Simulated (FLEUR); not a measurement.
## GaFe3: energy against a fixed spin moment

How stiff is the moment of GaFe3, and are there other minima?

Calculated with FLEUR MaX-R8.1; PBE; all-electron FLAPW, Dirac cores, scalar-relativistic bands.

### Step 1. Starting point

The structure is cubic, space group Pm-3m (No. 221). The conventional cell has a = 3.701 Å, b = 3.701 Å, c = 3.701 Å, α = 90.00°, β = 90.00°, γ = 90.00°. Ga has 12 Fe at 2.62 Å nearest. Nearest to Fe lie 4 Ga at 2.62 Å and 8 Fe at 2.62 Å. Farther neighbours are not listed.

Structure file:

```cif
data_structure
_symmetry_space_group_name_H-M 'P 1'
_symmetry_Int_Tables_number 1
_cell_length_a 3.7010
_cell_length_b 3.7010
_cell_length_c 3.7010
_cell_angle_alpha 90.000
_cell_angle_beta 90.000
_cell_angle_gamma 90.000
_cell_volume 50.69
loop_
_atom_site_label
_atom_site_type_symbol
_atom_site_fract_x
_atom_site_fract_y
_atom_site_fract_z
_atom_site_occupancy
Ga1 Ga 0.00000 0.00000 0.00000 1
Fe2 Fe 0.00000 0.50000 0.50000 1
Fe3 Fe 0.50000 0.00000 0.50000 1
Fe4 Fe 0.50000 0.50000 0.00000 1
```

### Step 2. The free run

The free run tells which range of moments is worth scanning.

inpgen writes inp.xml from crystal.txt; cutoffs, mixing, functional, smearing and local orbitals are then set in the file. The k list default-1 (kpts.xml, not shown) is a Γ-centred 8×8×8 mesh; where the ranks do not divide the number of points, some are split in two of half the weight.

Input file inp.xml:

```
<?xml version="1.0" encoding="UTF-8" standalone="no"?>
<fleurInput fleurInputVersion="0.39">
   <comment>
      GaFe3
   </comment>
   <calculationSetup>
      <cutoffs Kmax="3.6" Gmax="10.8" GmaxXC="10.8" numbands="0"/>
      <scfLoop itmax="90" minDistance="0.00002" maxIterBroyd="15" imix="Anderson" alpha="0.05" precondParam="0.0" spinf="2.0" sdNocoIR="T"/>
      <coreElectrons ctail="T" frcor="F" kcrel="0" coretail_lmax="0"/>
      <xcFunctional name="pbe" relativisticCorrections="F"/>
      <magnetism jspins="2"/>
      <soc l_soc="F" theta="0.0" phi="0.0" spav="F"/>
      <expertModes spex="0" secvar="F"/>
      <geometryOptimization l_f="F" forcealpha="1.0" forcemix="BFGS" epsdisp="0.00001" epsforce="0.00001"/>
      <ldaU l_linMix="F" mixParam="0.05" spinf="1.0"/>
   </calculationSetup>
   <cell>
      <bzIntegration valenceElectrons="61.0" mode="hist" fermiSmearingEnergy="0.00183747">
         <kPointListSelection listName="default-1"/>
         <xi:include xmlns:xi="http://www.w3.org/2001/XInclude" href="kpts.xml"> </xi:include>
      </bzIntegration>
      <xi:include xmlns:xi="http://www.w3.org/2001/XInclude" href="sym.xml"> </xi:include>
      <bulkLattice scale="1.0">
         <bravaisMatrix>
            <row-1>    6.9938763871446001     0.0000000000000000     0.0000000000000000</row-1>
            <row-2>    0.0000000000000000     6.9938763871446001     0.0000000000000000</row-2>
            <row-3>    0.0000000000000000     0.0000000000000000     6.9938763871446001</row-3>
         </bravaisMatrix>
      </bulkLattice>
   </cell>
   <atomSpecies>
      <species name="Gallium (Ga)" element="Ga" atomicNumber="31">
         <mtSphere radius="2.41" gridPoints="797" logIncrement="0.016"/>
         <atomicCutoffs lmax="10" lnonsphr="8"/>
         <electronConfig flipSpins="F">
            <coreConfig>(1s1/2) (2s1/2) (2p1/2) (2p3/2) (3s1/2) (3p1/2) (3p3/2)</coreConfig>
            <valenceConfig>(4s1/2) (3d3/2) (3d5/2) (4p1/2) (4p3/2)</valenceConfig>
            <stateOccupation state="(4p1/2)" spinUp="0.166667" spinDown="0.166667"/>
            <stateOccupation state="(4p3/2)" spinUp="0.333333" spinDown="0.333333"/>
         </electronConfig>
         <energyParameters s="4" p="4" d="3" f="4"/>
      </species>
      <species name="Iron (Fe) 2.800" element="Fe" atomicNumber="26">
         <mtSphere radius="2.41" gridPoints="797" logIncrement="0.015"/>
         <atomicCutoffs lmax="10" lnonsphr="8"/>
         <electronConfig flipSpins="F">
            <coreConfig>(1s1/2) (2s1/2) (2p1/2) (2p3/2)</coreConfig>
            <valenceConfig>(3s1/2) (3p1/2) (3p3/2) (4s1/2) (3d3/2) (3d5/2)</valenceConfig>
            <stateOccupation state="(3d3/2)" spinUp="1.4" spinDown="1.0"/>
            <stateOccupation state="(3d5/2)" spinUp="3.0" spinDown="0.6"/>
         </electronConfig>
         <energyParameters s="4" p="4" d="3" f="4"/>
         <lo type="SCLO" l="0" n="3" eDeriv="0"/>
         <lo type="SCLO" l="1" n="3" eDeriv="0"/>
      </species>
   </atomSpecies>
   <atomGroups>
      <atomGroup species="Gallium (Ga)">
         <relPos label="                   1">.0000000000 .0000000000 .0000000000</relPos>
         <force calculate="T" relaxXYZ="TTT"/>
      </atomGroup>
      <atomGroup species="Iron (Fe) 2.800">
         <relPos label="                   2">.0000000000 1.000/2.000 1.000/2.000</relPos>
         <relPos label="                   3">1.000/2.000 .0000000000 1.000/2.000</relPos>
         <relPos label="                   4">1.000/2.000 1.000/2.000 .0000000000</relPos>
         <force calculate="T" relaxXYZ="TTT"/>
      </atomGroup>
   </atomGroups>
   <output dos="F" band="F" slice="F">
      <bandDOS minEnergy="-.5*Htr" maxEnergy="0.5*Htr" sigma="0.015" storeEVData="T"/>
      <plotting iplot="0" polar="F">
         <plot TwoD="T" vec1="  1.0  0.0  0.0" vec2="  0.0  1.0  0.0" vec3="  0.0  0.0  1.0" zero="  0.0  0.0  0.0" file="plot"/>
      </plotting>
      <moessbauerParams electricFieldGradient="F" isomerShift="F" coreHyperfine="F" valenceHyperfine="F"/>
   </output>
</fleurInput>
```

Input file crystal.txt:

```
GaFe3
&input film=F cartesian=F /
3.70100000000  0.00000000000  0.00000000000
0.00000000000  3.70100000000  0.00000000000
0.00000000000  0.00000000000  3.70100000000
1.8897261246
1.0 1.0 1.0

4
31 0.00000000000  0.00000000000  0.00000000000
26 0.00000000000  0.50000000000  0.50000000000 : 2.800
26 0.50000000000  0.00000000000  0.50000000000 : 2.800
26 0.50000000000  0.50000000000  0.00000000000 : 2.800

&kpt div1=8 div2=8 div3=8 gamma=T /
```

Started as:

```sh
$ OMP_NUM_THREADS=1 inpgen -f crystal.txt > inpgen.log  # inp.xml is then edited as shown
$ OMP_NUM_THREADS=1 mpirun -n 4 fleur_MPI > fleur.log
```

The log of the run:

```text
Welcome to FLEUR        (www.flapw.de)
      MaX-Release 8.1          (www.max-centre.eu)

 ========== k-point set info ==========
 Selected k-point list: default-1
 k-point list type: mesh
 0 x 0 x 0
 Number of k points: 36

 ------------Calculation Setup---------------------------
 Number of MPI-tasks      :            4
 Number of PE/node        :            4
 Number of OMP-threads    :            1
 k-points in parallel     :            4
 pe's per k-point         :            1
 No of k-point loops      :            9
 Eigenvalue solver        :       lapack
 Number of basis functions:          310
 Approximate size of matrices (H+S) per k-point:         0.001 GB
 --------------------------------------------------------
 Iteration:     1   Distance:      10.94898577 me/bohr^3
 Iteration:     2   Distance:      10.46084191 me/bohr^3
 Iteration:     3   Distance:       7.07900651 me/bohr^3
 Iteration:     4   Distance:       4.28443890 me/bohr^3
 Iteration:     5   Distance:       4.03517634 me/bohr^3
 Iteration:     6   Distance:       1.16347998 me/bohr^3
 Iteration:     7   Distance:       0.87294370 me/bohr^3
 Iteration:     8   Distance:       0.21610987 me/bohr^3
 Iteration:     9   Distance:       0.16174043 me/bohr^3
 Iteration:    10   Distance:       0.04786311 me/bohr^3
 Iteration:    11   Distance:       0.02784736 me/bohr^3
 Iteration:    12   Distance:       0.01172263 me/bohr^3
 Iteration:    13   Distance:       0.00416661 me/bohr^3
 Iteration:    14   Distance:       0.00376776 me/bohr^3
 Iteration:    15   Distance:       0.00098441 me/bohr^3
 Iteration:    16   Distance:       0.00096073 me/bohr^3
 Iteration:    17   Distance:       0.00080862 me/bohr^3
 Iteration:    18   Distance:       0.00023165 me/bohr^3
 Iteration:    19   Distance:       0.00011010 me/bohr^3
 Iteration:    20   Distance:       0.00002334 me/bohr^3
 Iteration:    21   Distance:       0.00001872 me/bohr^3

 ********************************************************************
 Run finished successfully
 Stop message:
   all done
 ********************************************************************

--- out.xml (last complete iteration) ---
<iteration numberForCurrentRun="   21" overallNumber="   21">
         <energyParameters units="Htr">
            <atomicEP atomType="1" spin="1" branch="4s" branchLowest="-4.94" branchHighest="0.95" value="0.0852094924"/>
            <atomicEP atomType="1" spin="1" branch="4p" branchLowest="-3.13" branchHighest="1.55" value="0.2780083002"/>
            <atomicEP atomType="1" spin="1" branch="3d" branchLowest="-9.99" branchHighest="-0.18" value="-0.1987618233"/>
            <atomicEP atomType="1" spin="1" branch="4f" branchLowest="-9.99" branchHighest="3.26" value="0.6290006449"/>
            <atomicEP atomType="2" spin="1" branch="4s" branchLowest="-2.90" branchHighest="1.59" value="0.1973859045"/>
            <atomicEP atomType="2" spin="1" branch="4p" branchLowest="-1.65" branchHighest="2.13" value="0.3323183728"/>
            <atomicEP atomType="2" spin="1" branch="3d" branchLowest="-9.99" branchHighest="0.36" value="0.2496307921"/>
            <atomicEP atomType="2" spin="1" branch="4f" branchLowest="-9.99" branchHighest="3.24" value="0.6471427357"/>
            <loAtomicEP atomType="2" spin="1" branch="3s" branchLowest="-29.54" branchHighest="-2.90" value="-2.9090493719"/>
            <loAtomicEP atomType="2" spin="1" branch="3p" branchLowest="-25.08" branchHighest="-1.65" value="-1.6617965184"/>
            <atomicEP atomType="1" spin="2" branch="4s" branchLowest="-4.94" branchHighest="0.94" value="0.0658631650"/>
            <atomicEP atomType="1" spin="2" branch="4p" branchLowest="-3.13" branchHighest="1.54" value="0.2549045565"/>
            <atomicEP atomType="1" spin="2" branch="3d" branchLowest="-9.99" branchHighest="-0.18" value="-0.1999264165"/>
            <atomicEP atomType="1" spin="2" branch="4f" branchLowest="-9.99" branchHighest="3.25" value="0.6037638937"/>
            <atomicEP atomType="2" spin="2" branch="4s" branchLowest="-2.80" branchHighest="1.66" value="0.1966774054"/>
            <atomicEP atomType="2" spin="2" branch="4p" branchLowest="-1.55" branchHighest="2.20" value="0.3245278877"/>
            <atomicEP atomType="2" spin="2" branch="3d" branchLowest="-9.99" branchHighest="0.46" value="0.3227670686"/>
            <atomicEP atomType="2" spin="2" branch="4f" branchLowest="-9.99" branchHighest="3.30" value="0.6339237343"/>
            <loAtomicEP atomType="2" spin="2" branch="3s" branchLowest="-29.50" branchHighest="-2.80" value="-2.8063307729"/>
            <loAtomicEP atomType="2" spin="2" branch="3p" branchLowest="-25.05" branchHighest="-1.55" value="-1.5615630259"/>
         </energyParameters>
         <bandgap value="0.0614434373" units="eV"/>
         <sumValenceSingleParticleEnergies value="-41.8588649358" units="Htr"/>
         <FermiEnergy value="0.3336177905" units="Htr"/>
         <valenceDensity>
            <mtCharges spin="1">
               <mtCharge atomType="1" total="5.8848309" s="0.4508760" p="0.4129588" d="4.9975784" f="0.0177095"/>
               <mtCharge atomType="2" total="8.7825991" s="1.2109957" p="3.2117472" d="4.3419097" f="0.0137020"/>
            </mtCharges>
            <mtCharges spin="2">
               <mtCharge atomType="1" total="6.0300609" s="0.4638533" p="0.5650641" d="4.9839186" f="0.0139833"/>
               <mtCharge atomType="2" total="6.3449930" s="1.2077754" p="3.2273064" d="1.8950673" f="0.0120987"/>
            </mtCharges>
            <spinDependentCharge spin="1" total="34.0147311" interstitial="1.7821029" mtSpheres="32.2326281"/>
            <spinDependentCharge spin="2" total="26.9852689" interstitial="1.9202289" mtSpheres="25.0650401"/>
            <totalCharge value="61.0000000000"/>
         </valenceDensity>
         <coreStates atomType="     1" atomicNumber=" 31" spin="1" kinEnergy="    924.1728574400" eigValSum="   -555.1756873681" lostElectrons=" 0.000362">
            <state n="1" l="0" j="0.5" energy="-375.3368984120" weight="1.0000000000"/>
            <state n="2" l="0" j="0.5" energy="-45.8746282544" weight="1.0000000000"/>
            <state n="2" l="1" j="0.5" energy="-40.5508013250" weight="1.0000000000"/>
            <state n="2" l="1" j="1.5" energy="-39.5345817260" weight="2.0000000000"/>
            <state n="3" l="0" j="0.5" energy="-4.9430388757" weight="1.0000000000"/>
            <state n="3" l="1" j="0.5" energy="-3.2226129199" weight="1.0000000000"/>
            <state n="3" l="1" j="1.5" energy="-3.0892720646" weight="2.0000000000"/>
         </coreStates>
         <coreStates atomType="     1" atomicNumber=" 31" spin="2" kinEnergy="    924.1675484879" eigValSum="   -555.1759974065" lostElectrons=" 0.000369">
            <state n="1" l="0" j="0.5" energy="-375.3372894454" weight="1.0000000000"/>
            <state n="2" l="0" j="0.5" energy="-45.8744031656" weight="1.0000000000"/>
            <state n="2" l="1" j="0.5" energy="-40.5508532626" weight="1.0000000000"/>
            <state n="2" l="1" j="1.5" energy="-39.5346128022" weight="2.0000000000"/>
            <state n="3" l="0" j="0.5" energy="-4.9429651552" weight="1.0000000000"/>
            <state n="3" l="1" j="0.5" energy="-3.2226334363" weight="1.0000000000"/>
            <state n="3" l="1" j="1.5" energy="-3.0893136685" weight="2.0000000000"/>
         </coreStates>
         <coreStates atomType="     2" atomicNumber=" 26" spin="1" kinEnergy="    574.6416186887" eigValSum="   -361.3595974753" lostElectrons=" 0.000000">
            <state n="1" l="0" j="0.5" energy="-256.5602746347" weight="1.0000000000"/>
            <state n="2" l="0" j="0.5" energy="-29.5449460448" weight="1.0000000000"/>
            <state n="2" l="1" j="0.5" energy="-25.3902718161" weight="1.0000000000"/>
            <state n="2" l="1" j="1.5" energy="-24.9320524899" weight="2.0000000000"/>
         </coreStates>
         <coreStates atomType="     2" atomicNumber=" 26" spin="2" kinEnergy="    575.1060564963" eigValSum="   -361.2118800502" lostElectrons=" 0.000000">
            <state n="1" l="0" j="0.5" energy="-256.5605841800" weight="1.0000000000"/>
            <state n="2" l="0" j="0.5" energy="-29.4996650846" weight="1.0000000000"/>
            <state n="2" l="1" j="0.5" energy="-25.3566863230" weight="1.0000000000"/>
            <state n="2" l="1" j="1.5" energy="-24.8974722313" weight="2.0000000000"/>
         </coreStates>
         <allElectronCharges>
            <spinDependentCharge spin="1" total="58.0147311" interstitial="1.7824310" mtSpheres="56.2323000"/>
            <spinDependentCharge spin="2" total="50.9852689" interstitial="1.9205631" mtSpheres="49.0647058"/>
            <totalCharge value="108.9999999876"/>
         </allElectronCharges>
         <magneticMomentsInMTSpheres units="muBohr">
            <globalMagMoment atomType="1" vec="0.00000   0.00000  -0.14522"/>
            <localMagMoment atomType="1" vec="0.00000   0.00000  -0.14522"/>
            <globalMagMoment atomType="2" vec="0.00000   0.00000   2.43761"/>
            <localMagMoment atomType="2" vec="0.00000   0.00000   2.43761"/>
         </magneticMomentsInMTSpheres>
         <moessbauerParams unitsHFF="kG" unitsIS="e/bohr^3" unitsEFG="Htr/bohr^2">
         </moessbauerParams>
         <totalEnergy value="    -5762.5487525024" units="Htr">
            <sumOfEigenvalues value="    -3319.9249822871">
               <coreElectrons value="-3278.0661173513"/>
               <valenceElectrons value="-41.8588649358"/>
            </sumOfEigenvalues>
            <densityCoulombPotentialIntegral value="-8856.7756236447"/>
            <densityEffectivePotentialIntegral value="-9173.1228863118"/>
            <chargeDenXCDenIntegral value="-243.5766571381"/>
            <FockExchangeEnergyValence value="0.0000000000"/>
            <FockExchangeEnergyCore value="0.0000000000"/>
            <atomTypeDependentContributions atomType="1">
               <electronNucleiInteractionDifferentMTs value="2341.4401916155"/>
               <MadelungTerm value="-11.5865522981"/>
            </atomTypeDependentContributions>
            <atomTypeDependentContributions atomType="2">
               <electronNucleiInteractionDifferentMTs value="4563.9846632816"/>
               <MadelungTerm value="-26.7707803714"/>
            </atomTypeDependentContributions>
            <tkbTimesEntropy value="0.0005104397"/>
            <freeEnergy value="-5762.5492629421"/>
            <extrapolationTo0K value="-5762.5490077222"/>
         </totalEnergy>
         <densityConvergence units="me/bohr^3">
            <chargeDensity spin="1" distance="0.0000073757"/>
            <chargeDensity spin="2" distance="0.0000139592"/>
            <overallChargeDensity distance="0.0000121738"/>
            <spinDensity distance="0.0000187168"/>
         </densityConvergence>
      </iteration>
```

The job ended after 45 s (4 MPI ranks of Intel Xeon Platinum 8259CL at 2.50GHz (Skylake/Cascade Lake), shared host; peak memory 0.26 GiB).

Spin moment in the muffin-tin sphere by atom:

| atom | spin moment in the muffin-tin sphere (μB) |
| --- | --- |
| Ga1 | -0.15 |
| Fe2 | 2.44 |
| Fe3 | 2.44 |
| Fe4 | 2.44 |

Read from the output:

```yaml
free_energy: -156806.9538 eV
program_s_band_gap_on_this_mesh_in_a_metal_only_a_level_spacing: 0.06144 eV
magnetization: 7.029 μB
final_state: ferromagnetic, with opposed induced moments
```

After 21 cycles the largest moment stands at 2.44 μB.

### Step 3. No spin polarisation

Changes to inp.xml since step 2:

```diff
@@ -10,3 +10,3 @@
       <xcFunctional name="pbe" relativisticCorrections="F"/>
-      <magnetism jspins="2"/>
+      <magnetism jspins="1"/>
       <soc l_soc="F" theta="0.0" phi="0.0" spav="F"/>
@@ -42,3 +42,3 @@
       </species>
-      <species name="Iron (Fe) 2.800" element="Fe" atomicNumber="26">
+      <species name="Iron (Fe)" element="Fe" atomicNumber="26">
          <mtSphere radius="2.41" gridPoints="797" logIncrement="0.015"/>
@@ -48,4 +48,4 @@
             <valenceConfig>(3s1/2) (3p1/2) (3p3/2) (4s1/2) (3d3/2) (3d5/2)</valenceConfig>
-            <stateOccupation state="(3d3/2)" spinUp="1.4" spinDown="1.0"/>
-            <stateOccupation state="(3d5/2)" spinUp="3.0" spinDown="0.6"/>
+            <stateOccupation state="(3d3/2)" spinUp="1.200000" spinDown="1.200000"/>
+            <stateOccupation state="(3d5/2)" spinUp="1.800000" spinDown="1.800000"/>
          </electronConfig>
@@ -61,3 +61,3 @@
       </atomGroup>
-      <atomGroup species="Iron (Fe) 2.800">
+      <atomGroup species="Iron (Fe)">
          <relPos label="                   2">.0000000000 1.000/2.000 1.000/2.000</relPos>
```

Input file crystal.txt:

```
GaFe3
&input film=F cartesian=F /
3.70100000000  0.00000000000  0.00000000000
0.00000000000  3.70100000000  0.00000000000
0.00000000000  0.00000000000  3.70100000000
1.8897261246
1.0 1.0 1.0

4
31 0.00000000000  0.00000000000  0.00000000000
26 0.00000000000  0.50000000000  0.50000000000
26 0.50000000000  0.00000000000  0.50000000000
26 0.50000000000  0.50000000000  0.00000000000

&kpt div1=8 div2=8 div3=8 gamma=T /
```

The log of the run:

```text
[banner, memory and clock lines left out]
Welcome to FLEUR        (www.flapw.de)
      MaX-Release 8.1          (www.max-centre.eu)

 ========== k-point set info ==========
 Selected k-point list: default-1
 k-point list type: mesh
 0 x 0 x 0
 Number of k points: 36

 [... set-up left out ...]
 Iteration:     1   Distance:       9.48943219 me/bohr^3
 Iteration:     2   Distance:       8.14298602 me/bohr^3
 Iteration:     3   Distance:       5.52471213 me/bohr^3
 Iteration:     4   Distance:       2.49063903 me/bohr^3
 Iteration:     5   Distance:       2.41864037 me/bohr^3
 Iteration:     6   Distance:       1.16348120 me/bohr^3
 Iteration:     7   Distance:       0.23133128 me/bohr^3
 Iteration:     8   Distance:       0.20108243 me/bohr^3
[... lines left out ...]
 Iteration:    14   Distance:       0.00012573 me/bohr^3
 Iteration:    15   Distance:       0.00019275 me/bohr^3
 Iteration:    16   Distance:       0.00016889 me/bohr^3
 Iteration:    17   Distance:       0.00007432 me/bohr^3
 Iteration:    18   Distance:       0.00003417 me/bohr^3
 Iteration:    19   Distance:       0.00000716 me/bohr^3

 ********************************************************************
 Run finished successfully
 Stop message:
   all done
 ********************************************************************

--- out.xml (last complete iteration) ---
<iteration numberForCurrentRun="   19" overallNumber="   19">
         [... left out ...]
         <bandgap value="0.0010824526" units="eV"/>
         <sumValenceSingleParticleEnergies value="-41.8661499652" units="Htr"/>
         <FermiEnergy value="0.3228596300" units="Htr"/>
         [... left out ...]
         <totalEnergy value="    -5762.4795074376" units="Htr">
            <sumOfEigenvalues value="    -3320.3142998813">
               <coreElectrons value="-3278.4481499160"/>
               <valenceElectrons value="-41.8661499652"/>
            </sumOfEigenvalues>
         [... left out ...]
            <freeEnergy value="-5762.4835398686"/>
            <extrapolationTo0K value="-5762.4815236531"/>
         </totalEnergy>
         <densityConvergence units="me/bohr^3">
            <chargeDensity spin="1" distance="0.0000071622"/>
         </densityConvergence>
      </iteration>
```

It took 31 s on 4 MPI ranks; peak memory 0.25 GiB.

Numbers from this step:

```
free energy                                                       : -156805.1653 eV
program's band gap on this mesh (in a metal only a level spacing) : 0.001082 eV
final state                                                       : non-magnetic (no spin polarisation)
```

Its energy lies +1788.4 meV a cell from the free run's.

(Continued in part 2 of 2.)

[Logs and program files are shortened in this print: banners, set-up blocks, solver, clock and traceback lines can be left out without a mark of their own.]

[Logs are printed without paths, hosts, clocks, repeated set-up lines and the standing remarks that a program may print on its own settings, such as how far it seeks lower states.]

[Hosts, paths, dates, database ids (printed as entryN), source tags and the programs' standing remarks are cut or masked in the printed files.]

[Where a cell is said to come from a database of computed structures, the database is the Materials Project.]
